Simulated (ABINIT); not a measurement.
# Beyond one shot: RbBr (Fm-3m), part 2 of 2

Aim: iterate the self-energy on RbBr (Fm-3m) and follow the gap from cycle to cycle.

ABINIT 10.8.3; PBE and many-body steps on it, plane waves. Known limits of the many-body steps: not at the basis limit; no spin-orbit coupling.

So far. Step 10 (evGW, cycle 1): Against G0W0 in ABINIT (4×4×4 mesh, 61 bands, screening to 106.1 eV, Godby-Needs plasmon pole), the gap moves by +0.853 eV. Step 13 (evGW, cycle 2): Against the cycle before, the gap moves by +0.038 eV.

The database entry behind the starting cell differs from later determinations by our own check (about 0.5 % short), so it need not match the best structure at ambient conditions.

### 16. evGW, cycle 3

This step: evGW on PBE, plane waves, norm-conserving pseudopotentials.

Contents of run.abi:

```
acell 3*1.0 Angstrom
rprim 
  0.000000000000 3.427000000000 3.427000000000
  3.427000000000 0.000000000000 3.427000000000
  3.427000000000 3.427000000000 -0.000000000000
ntypat 2
znucl 37 35
natom 2
typat 1 2
xred 
  0.000000000000 0.000000000000 0.000000000000
  0.500000000000 0.500000000000 0.500000000000
pp_dirpath "pseudos"
pseudos "Rb.upf, Br.upf"
ecut 19
ngkpt 4 4 4
nshiftk 1
shiftk 0 0 0
kptopt 1
chksymbreak 0
istwfk *1
occopt 1
irdwfk 1
optdriver 4
nband 61
gwcalctyp 10
ecutsigx 19
symsigma 1
nkptgw 8
kptgw 
  0.0000000000 0.0000000000 0.0000000000
  0.2500000000 0.0000000000 0.0000000000
  0.5000000000 0.0000000000 0.0000000000
  0.2500000000 0.2500000000 0.0000000000
  0.5000000000 0.2500000000 0.0000000000
  -0.2500000000 0.2500000000 0.0000000000
  0.5000000000 0.5000000000 0.0000000000
  -0.2500000000 0.5000000000 0.2500000000
bdgw 
  1 15
  1 15
  1 15
  1 15
  1 15
  1 15
  1 15
  1 15
ecuteps 3.9
irdscr 1
ppmodel 1
irdqps 1
indata_prefix "in"
outdata_prefix "out"
tmpdata_prefix "tmp"
```

Command:

```sh
$ OMP_NUM_THREADS=1 mpirun -n 4 abinit run.abi > log
```

It took 51 s on 4 MPI ranks of Arm Neoverse V2, shared host; peak memory 0.89 GiB; 3.4 min of CPU time.

This step gave:

```
quasiparticle gap on the mesh                         : 7.452 eV
gap of the density functional on the mesh             : 4.364 eV
k of the valence top                                  : 0, 0, 0
k of the conduction bottom                            : 0, 0, 0
least direct quasiparticle gap on the computed points : 7.452 eV
```

Against the cycle before, the gap moves by +0.022 eV.

### 17. Screening, 4×4×4 mesh, 61 bands, screening to 106.1 eV

This step: RPA screening on PBE, plane waves, norm-conserving pseudopotentials.

Contents of run.abi:

```
acell 3*1.0 Angstrom
rprim 
  0.000000000000 3.427000000000 3.427000000000
  3.427000000000 0.000000000000 3.427000000000
  3.427000000000 3.427000000000 -0.000000000000
ntypat 2
znucl 37 35
natom 2
typat 1 2
xred 
  0.000000000000 0.000000000000 0.000000000000
  0.500000000000 0.500000000000 0.500000000000
pp_dirpath "pseudos"
pseudos "Rb.upf, Br.upf"
ecut 19
ngkpt 4 4 4
nshiftk 1
shiftk 0 0 0
kptopt 1
chksymbreak 0
istwfk *1
occopt 1
irdwfk 1
optdriver 3
nband 61
ecuteps 3.9
inclvkb 2
awtr 1
symchi 1
gwcalctyp 10
mbpt_sciss 3.335 eV
nqptdm 1
qptdm 
  0 0 0
indata_prefix "in"
outdata_prefix "out"
tmpdata_prefix "tmp"
```

It took 2.6 s on 4 MPI ranks; peak memory 0.13 GiB.

This step gave:

```yaml
eps_infinity_with_local_fields_on_this_mesh_along_the_program_s_q_direction: 2.045
the_same_without_local_fields: 2.359
plasma_frequency: 16.56 eV
plane_waves_in_the_screening_matrix: 181
```

This screening uses the functional's bands under a rigid shift, the mean opening of the cycle before.

### 18. Screening, 4×4×4 mesh, 61 bands, screening to 106.1 eV

This step: RPA screening on PBE from quasiparticle energies, plane waves, norm-conserving pseudopotentials.

run.abi, as its differences from that of step 17:

```diff
@@ -29,7 +29,13 @@
 symchi 1
+irdqps 1
 gwcalctyp 10
-mbpt_sciss 3.335 eV
-nqptdm 1
+nqptdm 7
 qptdm 
-  0 0 0
+  0.2500000000 0.0000000000 0.0000000000
+  0.5000000000 0.0000000000 0.0000000000
+  0.2500000000 0.2500000000 0.0000000000
+  0.5000000000 0.2500000000 0.0000000000
+  -0.2500000000 0.2500000000 0.0000000000
+  0.5000000000 0.5000000000 0.0000000000
+  -0.2500000000 0.5000000000 0.2500000000
 indata_prefix "in"
```

Contents of mrgscr.stdin:

```
2
merged
q0_SCR
out_SCR
1
```

Command:

```sh
$ OMP_NUM_THREADS=1 mpirun -n 4 abinit run.abi > log; mrgscr < mrgscr.stdin
```

Wall time 5.6 s (4 MPI ranks); peak memory 0.5 GiB; 22 s of CPU time.

This step gave:

* plasma frequency: 16.56 eV
* plane waves in the screening matrix: 181

This screening reads the quasiparticle levels of the cycle before.

### 19. evGW, cycle 4

This step: evGW on PBE, plane waves, norm-conserving pseudopotentials.

run.abi, as its differences from that of step 18:

```diff
@@ -23,12 +23,10 @@
 irdwfk 1
-optdriver 3
+optdriver 4
 nband 61
-ecuteps 3.9
-inclvkb 2
-awtr 1
-symchi 1
-irdqps 1
 gwcalctyp 10
-nqptdm 7
-qptdm 
+ecutsigx 19
+symsigma 1
+nkptgw 8
+kptgw 
+  0.0000000000 0.0000000000 0.0000000000
   0.2500000000 0.0000000000 0.0000000000
@@ -40,2 +38,15 @@
   -0.2500000000 0.5000000000 0.2500000000
+bdgw 
+  1 15
+  1 15
+  1 15
+  1 15
+  1 15
+  1 15
+  1 15
+  1 15
+ecuteps 3.9
+irdscr 1
+ppmodel 1
+irdqps 1
 indata_prefix "in"
```

Command:

```sh
$ OMP_NUM_THREADS=1 mpirun -n 4 abinit run.abi > log
```

Elapsed: 51 s, on 4 MPI ranks; peak memory 0.89 GiB; 3.4 min of CPU time.

Numbers from this step:

```yaml
quasiparticle_gap_on_the_mesh: 7.442 eV
gap_of_the_density_functional_on_the_mesh: 4.364 eV
k_of_the_valence_top: 0, 0, 0
k_of_the_conduction_bottom: 0, 0, 0
least_direct_quasiparticle_gap_on_the_computed_points: 7.442 eV
```

Against the cycle before, the gap moves by −0.010 eV.

### 20. Side by side

Times are wall times on 4 MPI ranks of Arm Neoverse V2, shared host, good to a factor of about two. A run's time includes the screening step that it read.

| run | mesh | bands | screening cutoff (eV) | DFT gap (eV) | gap on the mesh (eV) | direct (eV) | ε∞ used | time |
| --- | --- | --- | --- | --- | --- | --- | --- | --- |
| G0W0 | 4×4×4 | 61 | 106.1 | 4.364 | 6.539 | 6.539 | 2.37 | 9.4 s |
| evGW0, cycle 1 | 4×4×4 | 61 | 106.1 | 4.364 | 6.971 | 6.971 | 2.37 | 57 s |
| evGW0, cycle 2 | 4×4×4 | 61 | 106.1 | 4.364 | 6.883 | 6.883 | 2.37 | 57 s |
| evGW0, cycle 3 | 4×4×4 | 61 | 106.1 | 4.364 | 6.880 | 6.880 | 2.37 | 57 s |
| evGW, cycle 1 | 4×4×4 | 61 | 106.1 | 4.364 | 7.392 | 7.392 | 2.09 | 60 s |
| evGW, cycle 2 | 4×4×4 | 61 | 106.1 | 4.364 | 7.430 | 7.430 | 2.05 | 60 s |
| evGW, cycle 3 | 4×4×4 | 61 | 106.1 | 4.364 | 7.452 | 7.452 | 2.05 | 60 s |
| evGW, cycle 4 | 4×4×4 | 61 | 106.1 | 4.364 | 7.442 | 7.442 | 2.04 | 60 s |

### 21. Summary of results

| Item | Value |
| --- | --- |
| G0W0 | 6.539 eV |
| evGW0, cycle 1 | 6.971 eV |
| evGW0, cycle 2 | 6.883 eV |
| evGW0, cycle 3 | 6.880 eV |
| evGW, cycle 1 | 7.392 eV |
| evGW, cycle 2 | 7.430 eV |
| evGW, cycle 3 | 7.452 eV |
| evGW, cycle 4 | 7.442 eV |
| known limits | not at the basis limit; no spin-orbit coupling |

Only the bands that the input lists are updated; the others, empty or deep, keep the functional's energies or take a rigid shift. The evGW loop starts from the last levels of evGW0, so its cycles and time come on top of those. evGW0 ends at 6.88 eV, +0.34 eV from G0W0, after 3 cycles that took 2.6 min beside the first screening; the last moved the gap by 0.003 eV. evGW ends at 7.44 eV, +0.90 eV from G0W0, after 4 cycles that took 4 min beside the first screening; the last moved the gap by 0.010 eV. The first cycle of evGW0 takes the full correction, without the factor Z, so it overshoots the one-shot value. Bands and cutoff are finite, so the gap is not at the basis limit. The miss can reach some tenths of an eV and take either sign; the mesh is an error of its own. In the updated screening the q = 0 part is built from Kohn-Sham bands under a rigid shift, the other q from the quasiparticle levels. The many-body steps are scalar-relativistic: spin-orbit coupling is not in them.

[Paths, hosts, dates, memory and timing lines, banners, echoed tables and standing remarks are left out of the program output.]

[Logs are printed without paths, hosts, clocks, repeated set-up lines and the standing remarks that a program may print on its own settings, such as how far it seeks lower states.]

[Runs of the session that timed out or met a known fault of the program may be left out.]

[Hosts, paths, dates, database ids (printed as entryN), source tags and the programs' standing remarks are cut or masked in the printed files.]

[G0W0 gaps are taken among the corrected bands and points alone; a level outside them can change the order at an edge.]

[Where the unnamed code stands beside ABINIT at settings called matched, ABINIT's density can come from a denser mesh and the files from another edition; pairs whose starting gaps differed by over 0.03 eV were left out, so agreement reads better than it is.]
